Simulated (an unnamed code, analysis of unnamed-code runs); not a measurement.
# V_Mg in MgS (Fm-3m), charge 0

How does the lattice of MgS (Fm-3m) respond to V_Mg at charge 0, and which states lie at the filling edge? The model is a cell of 54 host atoms with 1 Mg taken out.

Method: plane-wave PAW DFT, PBEsol; relaxation and single points of a defect supercell, in the unnamed code.

### 1. The starting structure

The cell holds 53 atoms: 26 Mg and 27 S. Cell: a = 10.992 Å, b = 10.992 Å, c = 10.992 Å, α = 60.0°, β = 60.0°, γ = 60.0°. It derives from MgS (space group Fm-3m). Nearest the centre at fractional (0.667, 0.667, 0.333): S28 at 2.59 Å, S32 at 2.59 Å, S44 at 2.59 Å, S46 at 2.59 Å, S34 at 2.59 Å, S50 at 2.59 Å, Mg49 at 3.66 Å, Mg47 at 3.66 Å.

Coordinates:

```xyz
53
Lattice="0.0000 7.7729 7.7729 7.7729 0.0000 7.7729 7.7729 7.7729 0.0000" Properties=species:S:1:pos:R:3 pbc="T T T"
Mg    0.0000    0.0000    0.0000
S     2.5910    2.5910    2.5910
Mg    2.5910    2.5910    0.0000
S     5.1819    5.1819    2.5910
Mg    5.1819    5.1819    0.0000
S     7.7729    7.7729    2.5910
Mg    2.5910    0.0000    2.5910
S     5.1819    2.5910    5.1819
Mg    5.1819    2.5910    2.5910
S     7.7729    5.1819    5.1819
Mg    7.7729    5.1819    2.5910
S    10.3638    7.7729    5.1819
Mg    5.1819    0.0000    5.1819
S     7.7729    2.5910    7.7729
Mg    7.7729    2.5910    5.1819
S    10.3638    5.1819    7.7729
Mg   10.3638    5.1819    5.1819
S    12.9548    7.7729    7.7729
Mg    0.0000    2.5910    2.5910
S     2.5910    5.1819    5.1819
Mg    2.5910    5.1819    2.5910
S     5.1819    7.7729    5.1819
Mg    5.1819    7.7729    2.5910
S     7.7729   10.3638    5.1819
Mg    2.5910    2.5910    5.1819
S     5.1819    5.1819    7.7729
Mg    5.1819    5.1819    5.1819
S     7.7729    7.7729    7.7729
Mg    7.7729    7.7729    5.1819
S    10.3638   10.3638    7.7729
Mg    5.1819    2.5910    7.7729
S     7.7729    5.1819   10.3638
Mg    7.7729    5.1819    7.7729
S    10.3638    7.7729   10.3638
Mg   10.3638    7.7729    7.7729
S    12.9548   10.3638   10.3638
Mg    0.0000    5.1819    5.1819
S     2.5910    7.7729    7.7729
Mg    2.5910    7.7729    5.1819
S     5.1819   10.3638    7.7729
Mg    5.1819   10.3638    5.1819
S     7.7729   12.9548    7.7729
Mg    2.5910    5.1819    7.7729
S     5.1819    7.7729   10.3638
Mg    5.1819    7.7729    7.7729
S     7.7729   10.3638   10.3638
Mg    7.7729   10.3638    7.7729
S    10.3638   12.9548   10.3638
Mg    5.1819    5.1819   10.3638
S     7.7729    7.7729   12.9548
S    10.3638   10.3638   12.9548
Mg   10.3638   10.3638   10.3638
S    12.9548   12.9548   12.9548
```

Screening for the image-charge correction: ε∞ = 5.53, ε0 = 14.81, from a response run on this crystal (DFPT, PBEsol) at that run's own cell.

The cell's shortest repeat is 11.0 Å.

### 2. Relaxation, PBEsol

Each atom starts 0.05 Å or so off its site in a random direction: a symmetric start keeps its symmetry, and would miss off-centre moves and Jahn–Teller distortions. Forces are taken at the zone centre alone.

q0.relax_smeared/input.yaml reads:

```yaml
crystal:
  lattice:
    - [0.0, 2.59095128, 2.59095128]
    - [2.59095128, 0.0, 2.59095128]
    - [2.59095128, 2.59095128, 0.0]
  atoms:
    - { symbol: Mg, position: [0.0, 0.0, 0.0] }
    - { symbol: S, position: [0.5, 0.5, 0.5] }
  supercell: [3, 3, 3]
  defects: [{ vacancy: 50 }]
basis:
  ecutwfc: 420
  xc_grid: 2
hamiltonian:
  xc: pbesol
kpoints:
  mp_grid: { grid: [1, 1, 1] }
scf:
  occupations: { method: fermi_dirac, width: 0.01 }
  max_iter: 100
output:
  forces: true
  charged_corrections: { epsilon: 5.53, static_epsilon: 14.81 }
relax:
  f_tol: 0.01
  max_steps: 80
  random_displacement: { amplitude: 0.05, seed: 6246 }
checkpoint:
  write: "../q0.relax_smeared.run"
  compress: false
  write_wavefunctions: true
  write_every: 100000
```

Launch:

```
$ dft run input.yaml --threads 4 --pin off --max-ram 7536MiB --backend cpu --events-out ev --progress --plain --runs-dir out
```

Numbers of over 12 decimals in the logs are rounded to 6 here.

The log of the run:

```text
[... repeated set-up lines and file paths are left out, and long positions are rounded to six places ...]
Engine: dft, aarch64-unknown-linux-gnu
Pseudopotentials: kind: paw
Pseudopotential: Mg, paw, valence charge 10, recommended cutoff 420 eV (normal), Mg.paw
Pseudopotential: S, paw, valence charge 6, recommended cutoff 420 eV (normal), S.paw
Functional definition: PBEsol
  exchange = pbesol_x
  correlation = pbesol_c
Crystal: 53 atoms, lattice volume = 939.229 Å³
Basis set: ecut = 420 eV, 18197 PW (Γ), exchange–correlation on 150×150×150 points (8 copies of the dense FFT grid, shifted against one another)
Bands: 264, of which v1, the nominal top of the filled ones, is band 211 counted from 1 (210 counted from 0)
Symmetry: 1 space group operations
k-points: 1
Non-local potential: Mg, projectors of the file, l = 0: 3, l = 1: 2, l = 2: 1
Non-local potential: S, projectors of the file, l = 0: 2, l = 1: 2, l = 2: 2
PAW form: soft (Blöchl's): semilocal exchange-correlation on the pseudo side does not see the compensation charge
PAW frozen core: Mg, regenerated for the run's functional, and the local potential with it (the file was generated under x = pbe(κ = 0.804, μ = 0.219515), c = pbe(β = 0.066725))
PAW frozen core: S, regenerated for the run's functional, and the local potential with it (the file was generated under x = pbe(κ = 0.804, μ = 0.219515), c = pbe(β = 0.066725))
PAW one-centre angular grid: Mg, 110 points (default); XC on 64 Gauss nodes
PAW one-centre angular grid: S, 110 points (default); XC on 64 Gauss nodes
Initial density: superposition of atomic densities (neutral atoms: chi_scale 0, normalization atom), corrected by the library's trained network
Initial wavefunctions: pseudopotential atomic-orbital guess
Functional: x = pbesol(κ = 0.804, μ = 0.123457), c = pbesol(β = 0.046)
SCF iter   1: F=—  HF=-73673.772852 eV  |F-HF|=—  |Δ(HF+E_count)|=         —  Δρ=8.43e-3  dr2=2.40e0  ethr=1.77e-3  ⟨swp⟩=6.0  Hψ=1130  notcnv=0  defer=19
preconditioner: auto → Kerker (q_TF=auto, 2.388 Å⁻¹)  [metal: Δε(μ)=0.017 eV  Ē_g=9.963 eV  σ=0.010 eV  W_gap=0.41  n_scr=180 (ndim 8)  ℏωp=17.7 eV  f_vac=0.003  D(μ)=93.51/eV (n_scr^D=1242)]
SCF iter   2: F=—  HF=-73673.649361 eV  |F-HF|=—  |Δ(HF+E_count)|=   1.23e-1  Δρ=4.20e-3  dr2=5.40e-1  ethr=5.68e-4  ⟨swp⟩=1.0  Hψ=304  notcnv=0  defer=20
SCF iter   3: F=—  HF=-73673.601941 eV  |F-HF|=—  |Δ(HF+E_count)|=   4.74e-2  Δρ=1.92e-3  dr2=2.73e-1  ethr=1.28e-4  ⟨swp⟩=2.0  Hψ=220  notcnv=0  defer=45
SCF iter   4: F=—  HF=-73673.564243 eV  |F-HF|=—  |Δ(HF+E_count)|=   3.77e-2  Δρ=1.72e-3  dr2=1.27e-1  ethr=6.48e-5  ⟨swp⟩=3.0  Hψ=271  notcnv=0  defer=45
SCF iter   5: F=—  HF=-73673.543307 eV  |F-HF|=—  |Δ(HF+E_count)|=   2.09e-2  Δρ=1.16e-3  dr2=2.60e-2  ethr=3.00e-5  ⟨swp⟩=3.0  Hψ=280  notcnv=0  defer=45
SCF iter   6: F=—  HF=-73673.539692 eV  |F-HF|=—  |Δ(HF+E_count)|=   3.62e-3  Δρ=7.15e-4  dr2=7.68e-3  ethr=6.16e-6  ⟨swp⟩=2.0  Hψ=316  notcnv=0  defer=45
SCF iter   7: F=—  HF=-73673.539195 eV  |F-HF|=—  |Δ(HF+E_count)|=   4.97e-4  Δρ=3.82e-4  dr2=1.67e-3  ethr=1.82e-6  ⟨swp⟩=2.0  Hψ=220  notcnv=0  defer=45
SCF iter   8: F=—  HF=-73673.539015 eV  |F-HF|=—  |Δ(HF+E_count)|=   1.80e-4  Δρ=1.09e-4  dr2=1.99e-4  ethr=3.97e-7  ⟨swp⟩=2.0  Hψ=299  notcnv=0  defer=45
SCF iter   9: F=—  HF=-73673.539020 eV  |F-HF|=—  |Δ(HF+E_count)|=   4.93e-6  Δρ=4.54e-5  dr2=3.98e-5  ethr=4.71e-8  ⟨swp⟩=2.0  Hψ=301  notcnv=0  defer=45
SCF iter  10: F=—  HF=-73673.539023 eV  |F-HF|=—  |Δ(HF+E_count)|=   3.64e-6  Δρ=2.18e-5  dr2=1.03e-5  ethr=9.44e-9  ⟨swp⟩=2.0  Hψ=263  notcnv=0  defer=45
SCF iter  11: F=-73673.539024 eV  HF=-73673.539024 eV  |F-HF|=7.34e-7  |Δ(HF+E_count)|=   8.49e-7  Δρ=1.06e-5  dr2=1.84e-6  ethr=5.92e-10  ⟨swp⟩=3.0  Hψ=695  notcnv=0
SCF 1 converged in 11 iterations: F = -73673.539024 eV  dr2 = 1.84e-6
  greatest PAW one-centre occupation: 1.000 electrons in one spin orbital (limit 2), on the Mg atom at site 6 (counted from 0), in its partial waves of l = 0
relax step   1: F+E_penalty+E_count = -73673.53902359 eV  Δ(F+E_penalty+E_count) = +0.000e0 eV  max|allowed force component| = 6.303e-1 eV/Å  Δτ_max = 0.0000 Å  (11 SCF iters, dr2 threshold 2.50e-6 eV, accepted)
[... the SCF cycles and remarks between the steps are left out from here to the last step ...]
relax step   2: F+E_penalty+E_count = -73674.01019454 eV  Δ(F+E_penalty+E_count) = -4.712e-1 eV  max|allowed force component| = 2.337e-1 eV/Å  Δτ_max = 0.1313 Å  (6 SCF iters, dr2 threshold 2.48e-5 eV, accepted)
relax step   3: F+E_penalty+E_count = -73674.09780231 eV  Δ(F+E_penalty+E_count) = -8.761e-2 eV  max|allowed force component| = 3.450e-2 eV/Å  Δτ_max = 0.0499 Å  (6 SCF iters, dr2 threshold 3.41e-6 eV, accepted)
SCF iter   1: F=—  HF=-73674.098890 eV  |F-HF|=—  |Δ(HF+E_count)|=         —  Δρ=3.18e-4  dr2=8.33e-4  ethr=3.22e-6  ⟨swp⟩=6.0  Hψ=633  notcnv=0  defer=45
SCF iter   2: F=—  HF=-73674.098746 eV  |F-HF|=—  |Δ(HF+E_count)|=   1.45e-4  Δρ=1.68e-4  dr2=1.95e-4  ethr=1.97e-7  ⟨swp⟩=2.0  Hψ=305  notcnv=0  defer=45
SCF iter   3: F=—  HF=-73674.098717 eV  |F-HF|=—  |Δ(HF+E_count)|=   2.90e-5  Δρ=6.84e-5  dr2=4.16e-5  ethr=4.61e-8  ⟨swp⟩=2.0  Hψ=345  notcnv=0  defer=45
SCF iter   4: F=—  HF=-73674.098746 eV  |F-HF|=—  |Δ(HF+E_count)|=   2.98e-5  Δρ=1.64e-5  dr2=2.40e-6  ethr=9.87e-9  ⟨swp⟩=2.0  Hψ=220  notcnv=0  defer=45
SCF iter   5: F=—  HF=-73674.098747 eV  |F-HF|=—  |Δ(HF+E_count)|=   2.28e-7  Δρ=5.93e-6  dr2=3.07e-7  ethr=5.68e-10  ⟨swp⟩=2.0  Hψ=301  notcnv=0  defer=45
SCF iter   6: F=-73674.098747 eV  HF=-73674.098747 eV  |F-HF|=7.52e-9  |Δ(HF+E_count)|=   4.47e-9  Δρ=1.86e-6  dr2=3.21e-8  ethr=2.37e-11  ⟨swp⟩=4.0  Hψ=692  notcnv=0
SCF 4 converged in 6 iterations: F = -73674.098747 eV  dr2 = 3.21e-8
relax step   4: F+E_penalty+E_count = -73674.09874671 eV  Δ(F+E_penalty+E_count) = -9.444e-4 eV  max|allowed force component| = 2.140e-3 eV/Å  Δτ_max = 0.0087 Å  (6 SCF iters, accepted)
NSCF: frozen V_eff on 1 k-points
the band table was solved once a step of the walk had ended and its energy, with any forces and stress, was formed, with the checks that follow a solve (1078 applications of the Hamiltonian). They found nothing against the state; [...]
SCF converged after 6 iterations
Free energy (F): -73674.098747 eV
Harris-Foulkes:  -73674.098747 eV  (|F-HF|=7.52e-9)
Internal energy: -73674.060556 eV  (E = F + TS)
E sigma→0 (E₀):  -73674.079651 eV
Entropy (-TS):   -0.038191 eV (-0.721 meV/atom)
Fermi energy:    6.385400 eV
--- Per-component energies (eV) ---
  E_band       = -8627.328105
  E_kinetic    = 4942.535183
  E_local      = -44126.474661  (includes V_loc(G=0)·N_el)
  E_nonlocal   = 3255.573905
  E_hartree    = 15764.848026
  E_xc         = -3385.258044
  E_vxc        = -3384.711746  (∫ρ·V_xc dr)
  E_paw        = -23092.600574  (= ΣΔE_a)
  E_vpaw       = -843.944656  (= ΣTr[D̂ρ^β])
  E_aug_tail   = -0.000056  (compensation charges beyond the density's cutoff)
  E_ewald      = -27035.887386
  E_core_change = 3.203050  (= ΣΔE_core)
  E_smearing   = -0.038191  (= −TS)
  E_closure    = -0.000000  (closes the sum)
  Σ components = -73674.098747   (vs F -73674.098747, Δ=0.00e0)
--- Forces (eV/Å), atoms counted from 1 ---
  atom   1  Mg     0.00083705     0.00004551    -0.00031804
  atom   2  S     -0.00045688    -0.00071702     0.00000399
  [... 10 atoms left out ...]
  atom  13  Mg     0.00042244    -0.00030030    -0.00055722
  [... 1 atom left out ...]
  atom  15  Mg     0.00022483    -0.00000070     0.00000668
  [... 12 atoms left out ...]
  atom  28  S      0.00002377    -0.00049584     0.00122460
  [... 3 atoms left out ...]
  atom  32  S     -0.00040217     0.00105466    -0.00038761
  [... 1 atom left out ...]
  atom  34  S     -0.00063347     0.00016944    -0.00020215
  [... 2 atoms left out ...]
  atom  37  Mg     0.00017315    -0.00043850    -0.00032715
  [... 1 atom left out ...]
  atom  39  Mg     0.00012771    -0.00002509     0.00090194
  [... 4 atoms left out ...]
  atom  44  S      0.00049638    -0.00019798     0.00061182
  [... 1 atom left out ...]
  atom  46  S     -0.00008067    -0.00214045     0.00012453
  [... 3 atoms left out ...]
  atom  50  S     -0.00040364     0.00026208    -0.00106242
  [... 3 atoms left out ...]
  max |Σ_I F_I| component: 2.81e-5 eV/Å
--- Band table (eV) ---
  k-point 0: bands = ["-68.2331", "-68.2329", "-68.2329", "-68.2328", [... 256 left out ...] "13.8813", "13.9311", "13.9311", "13.9312"]
--- Relaxed structure (4 steps of the walk, 4 accepted, 0 SCFs on fresh bases) ---
  F+E_penalty+E_count = -73674.09874671 eV   max|allowed force component| = 2.140e-3 eV/Å
  atoms:
    - { symbol: Mg, position: [0.000139, 1.6077995042308182e-6, 0.000222] }
    - { symbol: S, position: [0.166858, 0.166757, 0.168580] }
    [... 10 atoms left out ...]
    - { symbol: Mg, position: [-0.005420, 0.666731, 0.005798] }
    [... 1 atom left out ...]
    - { symbol: Mg, position: [-0.005429, 0.666751, 0.333491] }
    [... 12 atoms left out ...]
    - { symbol: S, position: [0.493408, 0.493280, 0.506976] }
    [... 3 atoms left out ...]
    - { symbol: S, position: [0.493398, 0.840226, 0.160051] }
    [... 1 atom left out ...]
    - { symbol: S, position: [0.493404, 0.840184, 0.506945] }
    [... 2 atoms left out ...]
    - { symbol: Mg, position: [0.666884, -0.005551, 0.005792] }
    [... 1 atom left out ...]
    - { symbol: Mg, position: [0.666841, -0.005576, 0.333513] }
    [... 4 atoms left out ...]
    - { symbol: S, position: [0.840272, 0.493304, 0.160110] }
    [... 1 atom left out ...]
    - { symbol: S, position: [0.840339, 0.493285, 0.506985] }
    [... 3 atoms left out ...]
    - { symbol: S, position: [0.840314, 0.840191, 0.160050] }
    [... 3 atoms left out ...]
```

Run time: 17 s. Hardware: 4 threads of Arm Neoverse V2, shared host; peak memory 1.1 GiB; 65 s of CPU time.

The steps of the relaxation:

```csv
step,energy less that of the first step (eV),largest force component (eV/Å)
1,0.0000,0.6303
2,-0.4712,0.2337
3,-0.5588,0.0345
4,-0.5597,0.0021
```

The atoms that moved most (Å, from the sites as typed, ahead of the random displacement, the mean shift of all atoms taken out):

```csv
atom,dx,dy,dz,length
S46,0.000,0.106,0.000,0.106
S28,0.000,0.000,-0.106,0.106
S32,0.000,-0.106,0.000,0.106
S50,0.000,0.000,0.105,0.105
S34,0.105,0.000,0.000,0.105
S44,-0.105,0.000,0.000,0.105
Mg39,-0.044,0.000,-0.044,0.062
Mg47,0.000,-0.044,0.044,0.062
```

The largest force component ends at 0.0021 eV/Å, within the tolerance of 0.01 eV/Å. The energy fell by 0.56 eV, counted from the randomly displaced start.

Neighbours of the ideal centre at the end:

```csv
atom,distance (Å)
S32,2.694
S44,2.694
S28,2.694
S34,2.698
S50,2.699
S46,2.700
Mg33,3.599
Mg49,3.599
Mg45,3.600
Mg37,3.602
Mg21,3.602
Mg35,3.602
Mg47,3.602
Mg13,3.603
Mg9,3.603
Mg39,3.605
```

(Continued in part 2 of 2.)

[Logs are printed without paths, hosts, clocks, repeated set-up lines and the standing remarks that a program may print on its own settings, such as how far it seeks lower states.]

[Hosts, paths, dates, database ids (printed as entryN), source tags and the programs' standing remarks are cut or masked in the printed files.]

[A defect's name tells the site on which it was built; relaxed atoms can leave that site.]

[For some hosts the program warned that the k-mesh of the response run may be too coarse for force constants and the static dielectric constant; such warnings are not shown here.]
